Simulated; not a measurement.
**The complex V_B-V_O in GaBO3 (R-3c) at charge −1**

Aim: the structure, spin and electronic states of V_B-V_O in GaBO3 (R-3c) with charge −1. The model is a cell of 80 host atoms with 1 B and 1 O taken out.

Main program and level: unnamed code; plane-wave PAW DFT, PBEsol; relaxation and single points of a defect supercell at fixed charge in a uniform background.

### 1. Set-up

The cell holds 78 atoms: 16 Ga, 15 B and 47 O. Its edges and angles: a = 10.832 Å, b = 10.832 Å, c = 10.832 Å, α = 50.1°, β = 50.1°, γ = 50.1°. It derives from GaBO3 (space group R-3c). Nearest the centre at fractional (0.625, 0.550, 0.200): O25 at 1.83 Å, O75 at 1.83 Å, Ga41 at 2.39 Å, Ga70 at 2.39 Å, O28 at 2.72 Å, O66 at 2.72 Å, O48 at 2.77 Å, O68 at 2.77 Å. The cell carries charge −1.

Structure file:

```xyz
78
Lattice="4.5849 2.6471 9.4498 -4.5849 2.6471 9.4498 0.0000 -5.2942 9.4498" Properties=species:S:1:pos:R:3 pbc="T T T"
Ga    0.0000    0.0000    7.0874
Ga    0.0000    0.0000    0.0000
B     0.0000    0.0000    3.5437
B     0.0000    0.0000   10.6311
O     0.9120    1.3235    8.2686
O    -1.6022    0.1281    8.2686
O     0.6902   -1.4516    8.2686
O     1.6022   -0.1281    5.9062
O    -0.6902    1.4516    5.9062
O    -0.9120   -1.3235    5.9062
Ga    0.0000   -2.6471   11.8123
Ga    0.0000   -2.6471    4.7249
B     0.0000   -2.6471    8.2686
B     0.0000   -2.6471   15.3560
O     0.9120   -1.3235   12.9935
O    -1.6022   -2.5190   12.9935
O     0.6902   -4.0987   12.9935
O     1.6022   -2.7752   10.6311
O    -0.6902   -1.1955   10.6311
O    -0.9120   -3.9706   10.6311
Ga   -2.2925    1.3235   11.8123
Ga   -2.2925    1.3235    4.7249
B    -2.2925    1.3235    8.2686
B    -2.2925    1.3235   15.3560
O    -1.3804    2.6471   12.9935
O    -3.8947    1.4516   12.9935
O    -1.6022   -0.1281   12.9935
O    -0.6902    1.1955   10.6311
O    -2.9827    2.7752   10.6311
O    -3.2045    0.0000   10.6311
Ga   -2.2925   -1.3235   16.5372
Ga   -2.2925   -1.3235    9.4498
B    -2.2925   -1.3235   12.9935
B    -2.2925   -1.3235   20.0809
O    -1.3804    0.0000   17.7185
O    -3.8947   -1.1955   17.7185
O    -1.6022   -2.7752   17.7185
O    -0.6902   -1.4516   15.3560
O    -2.9827    0.1281   15.3560
O    -3.2045   -2.6471   15.3560
Ga    2.2925    1.3235   11.8123
Ga    2.2925    1.3235    4.7249
B     2.2925    1.3235    8.2686
B     2.2925    1.3235   15.3560
O     3.2045    2.6471   12.9935
O     2.9827   -0.1281   12.9935
O     3.8947    1.1955   10.6311
O     1.6022    2.7752   10.6311
O     1.3804    0.0000   10.6311
Ga    2.2925   -1.3235   16.5372
Ga    2.2925   -1.3235    9.4498
B     2.2925   -1.3235   12.9935
B     2.2925   -1.3235   20.0809
O     3.2045    0.0000   17.7185
O     0.6902   -1.1955   17.7185
O     2.9827   -2.7752   17.7185
O     3.8947   -1.4516   15.3560
O     1.6022    0.1281   15.3560
O     1.3804   -2.6471   15.3560
Ga    0.0000    2.6471   16.5372
Ga    0.0000    2.6471    9.4498
B     0.0000    2.6471   20.0809
O     0.9120    3.9706   17.7185
O    -1.6022    2.7752   17.7185
O     0.6902    1.1955   17.7185
O     1.6022    2.5190   15.3560
O    -0.6902    4.0987   15.3560
O    -0.9120    1.3235   15.3560
Ga    0.0000    0.0000   21.2622
Ga    0.0000    0.0000   14.1748
B     0.0000    0.0000   17.7185
B     0.0000    0.0000   24.8058
O     0.9120    1.3235   22.4434
O    -1.6022    0.1281   22.4434
O     0.6902   -1.4516   22.4434
O     1.6022   -0.1281   20.0809
O    -0.6902    1.4516   20.0809
O    -0.9120   -1.3235   20.0809
```

Screening for the image-charge correction: ε∞ = (3.90, 3.90, 3.48), ε0 = (10.39, 10.39, 11.08), computed on the host (DFPT, PBEsol).

The cell's shortest repeat is 9.2 Å.

### 2. Geometry, PBEsol

Each atom starts 0.05 Å or so off its site in a random direction: a symmetric start keeps its symmetry, and would miss off-centre moves and Jahn–Teller distortions. Forces are taken at one point at (¼, ¼, ¼). The cell holds 1 electron more than the neutral one, with a uniform background that keeps it neutral on the whole.

The input, qm1.relax/input.yaml:

```yaml
crystal:
  lattice:
    - [2.29245231, 1.32354796, 4.72492267]
    - [-2.29245231, 1.32354796, 4.72492267]
    - [0.0, -2.64709591, 4.72492267]
  atoms:
    - { symbol: Ga, position: [0.5, 0.5, 0.5] }
    - { symbol: Ga, position: [0.0, 0.0, 0.0] }
    - { symbol: B, position: [0.25, 0.25, 0.25] }
    - { symbol: B, position: [0.75, 0.75, 0.75] }
    - { symbol: O, position: [0.94892307, 0.55107693, 0.25] }
    - { symbol: O, position: [0.25, 0.94892307, 0.55107693] }
    - { symbol: O, position: [0.55107693, 0.25, 0.94892307] }
    - { symbol: O, position: [0.75, 0.05107693, 0.44892307] }
    - { symbol: O, position: [0.44892307, 0.75, 0.05107693] }
    - { symbol: O, position: [0.05107693, 0.44892307, 0.75] }
  supercell: [2, 2, 2]
  defects: [{ vacancy: 62 }, { vacancy: 45 }]
total_charge: -1
basis:
  ecutwfc: 420
  xc_grid: 2
hamiltonian:
  xc: pbesol
kpoints:
  mp_grid: { grid: [1, 1, 1], shift: [0.25, 0.25, 0.25] }
scf:
  occupations: { method: fixed }
  max_iter: 60
output:
  forces: true
  charged_corrections:
    epsilon: [3.9, 3.9, 3.48]
    static_epsilon: [10.39, 10.39, 11.08]
    defect_position: [0.625, 0.549731, 0.200269]
relax:
  f_tol: 0.02
  max_steps: 80
  random_displacement: { amplitude: 0.05, seed: 6867 }
checkpoint:
  write: "../qm1.relax.run"
  compress: false
  write_wavefunctions: true
  write_every: 100000
```

Command:

```sh
> dft run input.yaml --threads 4 --pin off --max-ram 14131MiB --backend cpu --events-out ev --progress --plain --runs-dir out
```

Numbers of over 12 decimals in the logs are rounded to 6 here.

Output:

```text
[... repeated set-up lines and file paths are left out, and long positions are rounded to six places ...]
Engine: dft, aarch64-unknown-linux-gnu
Pseudopotentials: kind: paw
Pseudopotential: Ga, paw, valence charge 13, recommended cutoff 420 eV (normal), Ga.paw
Pseudopotential: B, paw, valence charge 3, recommended cutoff 420 eV (normal), B.paw
Pseudopotential: O, paw, valence charge 6, recommended cutoff 420 eV (normal), O.paw
Functional definition: PBEsol
  exchange = pbesol_x
  correlation = pbesol_c
Crystal: 78 atoms, lattice volume = 688.139 Å³
Basis set: ecut = 420 eV, 13447 PW (Γ), exchange–correlation on 150×150×150 points (8 copies of the dense FFT grid, shifted against one another)
Bands: 346, of which v1, the nominal top of the filled ones, is band 268 counted from 1 (267 counted from 0)
Symmetry: 1 space group operations
k-points: 1
Non-local potential: Ga, projectors of the file, l = 0: 2, l = 1: 2, l = 2: 3, l = 3: 1
Non-local potential: B, projectors of the file, l = 0: 2, l = 1: 2, l = 2: 1
Non-local potential: O, projectors of the file, l = 0: 2, l = 1: 2, l = 2: 1
PAW form: soft (Blöchl's): semilocal exchange-correlation on the pseudo side does not see the compensation charge
PAW frozen core: Ga, regenerated for the run's functional, and the local potential with it (the file was generated under x = pbe(κ = 0.804, μ = 0.219515), c = pbe(β = 0.066725))
PAW frozen core: B, regenerated for the run's functional, and the local potential with it (the file was generated under x = pbe(κ = 0.804, μ = 0.219515), c = pbe(β = 0.066725))
PAW frozen core: O, regenerated for the run's functional, and the local potential with it (the file was generated under x = pbe(κ = 0.804, μ = 0.219515), c = pbe(β = 0.066725))
PAW one-centre angular grid: Ga, 590 points (default); XC on 64 Gauss nodes
PAW one-centre angular grid: B, 110 points (default); XC on 64 Gauss nodes
PAW one-centre angular grid: O, 110 points (default); XC on 64 Gauss nodes
Initial density: superposition of atomic densities (neutral atoms scaled as one to the charged cell's electrons: chi_scale 0, normalization atom), corrected by the library's trained network
Initial wavefunctions: pseudopotential atomic-orbital guess
Functional: x = pbesol(κ = 0.804, μ = 0.123457), c = pbesol(β = 0.046)
SCF iter   1: F=—  HF=-88573.529241 eV  |F-HF|=—  |Δ(HF+E_count)|=         —  Δρ=2.39e-2  dr2=4.00e0  ethr=1.77e-3  ⟨swp⟩=5.0  Hψ=1079  notcnv=0  defer=76
preconditioner: auto → Resta (q_TF=auto, 2.617 Å⁻¹)  ε∞=4.4  [insulator: Δε(μ)=0.559 eV  Ē_g=17.884 eV  n_scr=210 (ndim 8)  ℏωp=32.8 eV  f_vac=0.008  ε∞_Penn≈4.4]
SCF iter   2: F=—  HF=-88573.646638 eV  |F-HF|=—  |Δ(HF+E_count)|=   1.17e-1  Δρ=3.98e-2  dr2=1.61e1  ethr=7.47e-4  ⟨swp⟩=3.0  Hψ=584  notcnv=0  defer=76  recentre
SCF iter   3: F=—  HF=-88573.047700 eV  |F-HF|=—  |Δ(HF+E_count)|=   5.99e-1  Δρ=1.66e-2  dr2=2.55e0  ethr=7.47e-4  ⟨swp⟩=2.0  Hψ=583  notcnv=0  defer=76
SCF iter   4: F=—  HF=-88572.693518 eV  |F-HF|=—  |Δ(HF+E_count)|=   3.54e-1  Δρ=9.98e-3  dr2=1.13e0  ethr=4.75e-4  ⟨swp⟩=2.0  Hψ=360  notcnv=0  defer=76
SCF iter   5: F=—  HF=-88572.825329 eV  |F-HF|=—  |Δ(HF+E_count)|=   1.32e-1  Δρ=3.29e-2  dr2=1.15e1  ethr=2.11e-4  ⟨swp⟩=2.0  Hψ=282  notcnv=0  defer=76  recentre
SCF iter   6: F=—  HF=-88572.574246 eV  |F-HF|=—  |Δ(HF+E_count)|=   2.51e-1  Δρ=5.48e-3  dr2=3.19e-1  ethr=2.11e-4  ⟨swp⟩=2.0  Hψ=359  notcnv=0  defer=76
SCF iter   7: F=—  HF=-88572.566840 eV  |F-HF|=—  |Δ(HF+E_count)|=   7.41e-3  Δρ=7.46e-4  dr2=2.73e-3  ethr=5.95e-5  ⟨swp⟩=2.0  Hψ=279  notcnv=0  defer=75
SCF iter   8: F=—  HF=-88572.569938 eV  |F-HF|=—  |Δ(HF+E_count)|=   3.10e-3  Δρ=6.47e-3  dr2=4.47e-1  ethr=5.10e-7  ⟨swp⟩=3.0  Hψ=497  notcnv=0  defer=76
SCF iter   9: F=—  HF=-88572.584040 eV  |F-HF|=—  |Δ(HF+E_count)|=   1.41e-2  Δρ=7.14e-3  dr2=5.45e-1  ethr=5.10e-7  ⟨swp⟩=3.0  Hψ=501  notcnv=0  defer=76
SCF iter  10: F=—  HF=-88572.574157 eV  |F-HF|=—  |Δ(HF+E_count)|=   9.88e-3  Δρ=5.67e-3  dr2=3.44e-1  ethr=5.10e-7  ⟨swp⟩=2.0  Hψ=581  notcnv=0  defer=76
SCF iter  11: F=—  HF=-88572.567712 eV  |F-HF|=—  |Δ(HF+E_count)|=   6.45e-3  Δρ=1.22e-3  dr2=1.57e-2  ethr=5.10e-7  ⟨swp⟩=2.0  Hψ=496  notcnv=0  defer=76
SCF iter  12: F=—  HF=-88572.567696 eV  |F-HF|=—  |Δ(HF+E_count)|=   1.57e-5  Δρ=1.03e-3  dr2=1.15e-2  ethr=5.10e-7  ⟨swp⟩=2.0  Hψ=273  notcnv=0  defer=76
SCF iter  13: F=—  HF=-88572.567605 eV  |F-HF|=—  |Δ(HF+E_count)|=   9.07e-5  Δρ=3.09e-4  dr2=1.03e-3  ethr=5.10e-7  ⟨swp⟩=1.0  Hψ=272  notcnv=0  defer=76
SCF iter  14: F=—  HF=-88572.567601 eV  |F-HF|=—  |Δ(HF+E_count)|=   4.34e-6  Δρ=1.85e-4  dr2=3.62e-4  ethr=1.92e-7  ⟨swp⟩=1.0  Hψ=272  notcnv=0  defer=76
SCF iter  15: F=—  HF=-88572.567607 eV  |F-HF|=—  |Δ(HF+E_count)|=   5.44e-6  Δρ=3.16e-4  dr2=1.07e-3  ethr=6.75e-8  ⟨swp⟩=1.0  Hψ=272  notcnv=0  defer=76  recentre
SCF iter  16: F=—  HF=-88572.567599 eV  |F-HF|=—  |Δ(HF+E_count)|=   7.37e-6  Δρ=9.62e-5  dr2=9.95e-5  ethr=6.75e-8  ⟨swp⟩=1.0  Hψ=272  notcnv=0  defer=76
SCF iter  17: F=—  HF=-88572.567599 eV  |F-HF|=—  |Δ(HF+E_count)|=   2.69e-7  Δρ=1.12e-4  dr2=1.35e-4  ethr=1.86e-8  ⟨swp⟩=1.0  Hψ=272  notcnv=0  defer=76
SCF iter  18: F=-88572.567598 eV  HF=-88572.567598 eV  |F-HF|=1.71e-7  |Δ(HF+E_count)|=   1.04e-6  Δρ=4.63e-6  dr2=1.97e-7  ethr=1.87e-9  ⟨swp⟩=2.0  Hψ=626  notcnv=0
SCF 1 converged in 18 iterations: F = -88572.567598 eV  dr2 = 1.97e-7
  greatest PAW one-centre occupation: 0.998 electrons in one spin orbital (limit 2), on the Ga atom at site 60 (counted from 0), in its partial waves of l = 2
relax step   1: F+E_penalty+E_count = -88572.56759819 eV  Δ(F+E_penalty+E_count) = +0.000e0 eV  max|allowed force component| = 3.584e0 eV/Å  Δτ_max = 0.0000 Å  (18 SCF iters, dr2 threshold 1.00e-5 eV, accepted)
[... the SCF cycles and remarks between the steps are left out from here to the last step ...]
relax step   2: F+E_penalty+E_count = -88575.58667513 eV  Δ(F+E_penalty+E_count) = -3.019e0 eV  max|allowed force component| = 2.145e0 eV/Å  Δτ_max = 0.1058 Å  (8 SCF iters, dr2 threshold 1.00e-4 eV, accepted)
relax step   3: F+E_penalty+E_count = -88576.54429660 eV  Δ(F+E_penalty+E_count) = -9.576e-1 eV  max|allowed force component| = 2.458e0 eV/Å  Δτ_max = 0.1972 Å  (7 SCF iters, dr2 threshold 1.00e-4 eV, accepted)
relax step   4: F+E_penalty+E_count = -88577.02500904 eV  Δ(F+E_penalty+E_count) = -4.807e-1 eV  max|allowed force component| = 6.477e-1 eV/Å  Δτ_max = 0.1645 Å  (7 SCF iters, dr2 threshold 1.00e-4 eV, accepted)
relax step   5: F+E_penalty+E_count = -88577.20686560 eV  Δ(F+E_penalty+E_count) = -1.819e-1 eV  max|allowed force component| = 1.694e-1 eV/Å  Δτ_max = 0.0879 Å  (6 SCF iters, dr2 threshold 2.91e-5 eV, accepted)
relax step   6: F+E_penalty+E_count = -88577.22058743 eV  Δ(F+E_penalty+E_count) = -1.372e-2 eV  max|allowed force component| = 4.490e-2 eV/Å  Δτ_max = 0.0183 Å  (6 SCF iters, dr2 threshold 1.96e-6 eV, accepted)
SCF iter   1: F=—  HF=-88577.221236 eV  |F-HF|=—  |Δ(HF+E_count)|=         —  Δρ=8.82e-4  dr2=1.78e-3  ethr=3.69e-6  ⟨swp⟩=4.0  Hψ=706  notcnv=0  defer=76
SCF iter   2: F=—  HF=-88577.220779 eV  |F-HF|=—  |Δ(HF+E_count)|=   4.57e-4  Δρ=4.35e-4  dr2=4.47e-4  ethr=3.32e-7  ⟨swp⟩=2.0  Hψ=575  notcnv=0  defer=76
SCF iter   3: F=—  HF=-88577.220727 eV  |F-HF|=—  |Δ(HF+E_count)|=   5.18e-5  Δρ=1.03e-4  dr2=5.94e-5  ethr=8.35e-8  ⟨swp⟩=2.0  Hψ=495  notcnv=0  defer=74
SCF iter   4: F=—  HF=-88577.221779 eV  |F-HF|=—  |Δ(HF+E_count)|=   1.05e-3  Δρ=3.09e-5  dr2=5.83e-6  ethr=1.11e-8  ⟨swp⟩=2.0  Hψ=495  notcnv=0  defer=74
SCF iter   5: F=—  HF=-88577.221779 eV  |F-HF|=—  |Δ(HF+E_count)|=   4.43e-7  Δρ=1.48e-5  dr2=1.24e-6  ethr=1.09e-9  ⟨swp⟩=2.0  Hψ=495  notcnv=0  defer=74
SCF iter   6: F=-88577.221779 eV  HF=-88577.221779 eV  |F-HF|=4.69e-9  |Δ(HF+E_count)|=   2.94e-7  Δρ=3.14e-6  dr2=7.62e-8  ethr=1.87e-11  ⟨swp⟩=3.0  Hψ=1153  notcnv=0
SCF 7 converged in 6 iterations: F = -88577.221779 eV  dr2 = 7.62e-8
relax step   7: F+E_penalty+E_count = -88577.22177904 eV  Δ(F+E_penalty+E_count) = -1.192e-3 eV  max|allowed force component| = 9.496e-3 eV/Å  Δτ_max = 0.0126 Å  (6 SCF iters, accepted)
NSCF: frozen V_eff on 1 k-points
the band table was solved once a step of the walk had ended and its energy, with any forces and stress, was formed, with the checks that follow a solve (1450 applications of the Hamiltonian). They found nothing against the state; [...]
SCF converged after 6 iterations
Free energy (F): -88577.221779 eV
Harris-Foulkes:  -88577.221779 eV  (|F-HF|=4.69e-9)
Internal energy: -88577.221779 eV  (E = F + TS)
E sigma→0 (E₀):  -88577.221779 eV
Fermi energy:    9.179162 eV
--- Per-component energies (eV) ---
  E_band       = -701.301777
  E_kinetic    = 10896.890567
  E_local      = -45101.756076  (includes V_loc(G=0)·N_el)
  E_nonlocal   = 9430.113084
  E_hartree    = 19285.282620
  E_xc         = -4967.812615
  E_vxc        = -5861.830344  (∫ρ·V_xc dr)
  E_paw        = -39692.946230  (= ΣΔE_a)
  E_vpaw       = -8635.400916  (= ΣTr[D̂ρ^β])
  E_aug_tail   = 0.115994  (compensation charges beyond the density's cutoff)
  E_ewald      = -38442.795965
  E_core_change = 15.686841  (= ΣΔE_core)
  E_smearing   = -0.000000  (= −TS)
  E_closure    = 0.000000  (closes the sum)
  E_deformation_potential = -16.736983  (in the stress; not in F)
  Σ components = -88577.221779   (vs F -88577.221779, Δ=0.00e0)
--- Forces (eV/Å), atoms counted from 1 ---
  atom   1  Ga     0.00167911     0.00184748     0.00090759
  atom   2  Ga     0.00388527    -0.00180879    -0.00391754
  [... 22 atoms left out ...]
  atom  25  O     -0.00630227    -0.00716141    -0.00202573
  [... 1 atom left out ...]
  atom  27  O     -0.00263919    -0.00774356     0.00002259
  atom  28  O     -0.00211349     0.00354449    -0.00329337
  [... 12 atoms left out ...]
  atom  41  Ga    -0.00408999    -0.00170425     0.00042600
  [... 3 atoms left out ...]
  atom  45  O      0.00209166    -0.00453226    -0.00257105
  [... 2 atoms left out ...]
  atom  48  O      0.00348149     0.00439120     0.00518210
  [... 17 atoms left out ...]
  atom  66  O      0.00002332     0.00293678    -0.00206353
  [... 1 atom left out ...]
  atom  68  O     -0.00329660    -0.00027342    -0.00217943
  [... 1 atom left out ...]
  atom  70  Ga    -0.00216013     0.00754968    -0.00702804
  [... 4 atoms left out ...]
  atom  75  O      0.00762771    -0.00077203     0.00561557
  [... 3 atoms left out ...]
  max |Σ_I F_I| component: 1.16e-4 eV/Å
--- Charged-cell corrections in eV (Makov–Payne, q = -1.000 e, ε = [10.390, 10.390, 11.080]) ---
  F (periodic)     = -88577.221779  (uncorrected; the corrections below are reported, never added to it)
  E_corr1          = +0.220341  (monopole, q²α_M/2ε̄L, of the cell on which ε is isotropic)
  F Makov-Payne    = -88577.001438  (F + E_corr1; no measured alignment; for a localised charge, not one spread in a band: unchecked)
  no potential alignment in this run, which stands beside a crystal: run the host's input off dft write-host-input, and read the two finished runs by dft place-levels (neither reads a slab, a wire or a sheet, whose cell leaves a vacuum)
--- Band table (eV) ---
  k-point 0: bands = ["-12.6594", "-12.3028", "-11.8596", "-11.8110", [... 338 left out ...] "20.0619", "20.1199", "20.2248", "20.3114"]
--- Relaxed structure (7 steps of the walk, 7 accepted, 0 SCFs on fresh bases) ---
  F+E_penalty+E_count = -88577.22177904 eV   max|allowed force component| = 9.496e-3 eV/Å
  atoms:
    - { symbol: Ga, position: [0.247672, 0.248819, 0.252628] }
    - { symbol: Ga, position: [0.002597, -0.004130, -0.001805] }
    [... 22 atoms left out ...]
    - { symbol: O, position: [0.460652, 0.788203, 0.128729] }
    [... 1 atom left out ...]
    - { symbol: O, position: [0.284167, 0.624346, 0.471162] }
    - { symbol: O, position: [0.383398, 0.522581, 0.225068] }
    [... 12 atoms left out ...]
    - { symbol: Ga, position: [0.765233, 0.227062, 0.240535] }
    [... 3 atoms left out ...]
    - { symbol: O, position: [0.965075, 0.279182, 0.126068] }
    [... 2 atoms left out ...]
    - { symbol: O, position: [0.725939, 0.370362, 0.026574] }
    [... 17 atoms left out ...]
    - { symbol: O, position: [0.865775, 0.525354, 0.227852] }
    [... 1 atom left out ...]
    - { symbol: O, position: [0.523159, 0.723801, 0.380041] }
    [... 1 atom left out ...]
    - { symbol: Ga, position: [0.483911, 0.509777, 0.523499] }
    [... 4 atoms left out ...]
    - { symbol: O, position: [0.788604, 0.621397, 0.962199] }
    [... 3 atoms left out ...]
```

The job ended after 1.8 min (4 threads of Arm Neoverse V1, shared host; peak memory 1.7 GiB).

Step by step:

```tsv
step	energy less that of the first step (eV)	largest force component (eV/Å)
1	0.0000	3.5837
2	-3.0191	2.1454
3	-3.9767	2.4580
4	-4.4574	0.6477
5	-4.6393	0.1694
6	-4.6530	0.0449
7	-4.6542	0.0095
```

The atoms that moved most (Å, from the sites as typed, ahead of the random displacement, the mean shift of all atoms taken out):

```tsv
atom	dx	dy	dz	length
Ga70	-0.118	-0.136	0.163	0.243
Ga41	0.176	0.035	-0.162	0.242
Ga21	0.047	0.120	0.086	0.155
Ga22	-0.127	0.019	-0.086	0.155
Ga69	0.032	-0.101	0.100	0.146
Ga42	0.071	-0.078	-0.100	0.145
O75	0.077	0.095	-0.026	0.125
O25	-0.120	-0.018	0.025	0.124
```

The largest force component ends at 0.0095 eV/Å, within the tolerance of 0.02 eV/Å. The energy fell by 4.65 eV, counted from the randomly displaced start.

Neighbours of the ideal centre at the end:

```tsv
atom	distance (Å)
O75	1.930
O25	1.934
Ga41	2.607
Ga70	2.611
O66	2.641
O28	2.644
O48	2.799
O68	2.802
O45	2.859
```

[end of part 1 of 2]

[Logs are printed without paths, hosts, clocks, repeated set-up lines and the standing remarks that a program may print on its own settings, such as how far it seeks lower states.]

[Hosts, paths, dates, database ids (printed as entryN), source tags and the programs' standing remarks are cut or masked in the printed files.]

[A defect's name tells the site on which it was built; relaxed atoms can leave that site.]

[For some hosts the program warned that the k-mesh of the response run may be too coarse for force constants and the static dielectric constant; such warnings are not shown here.]
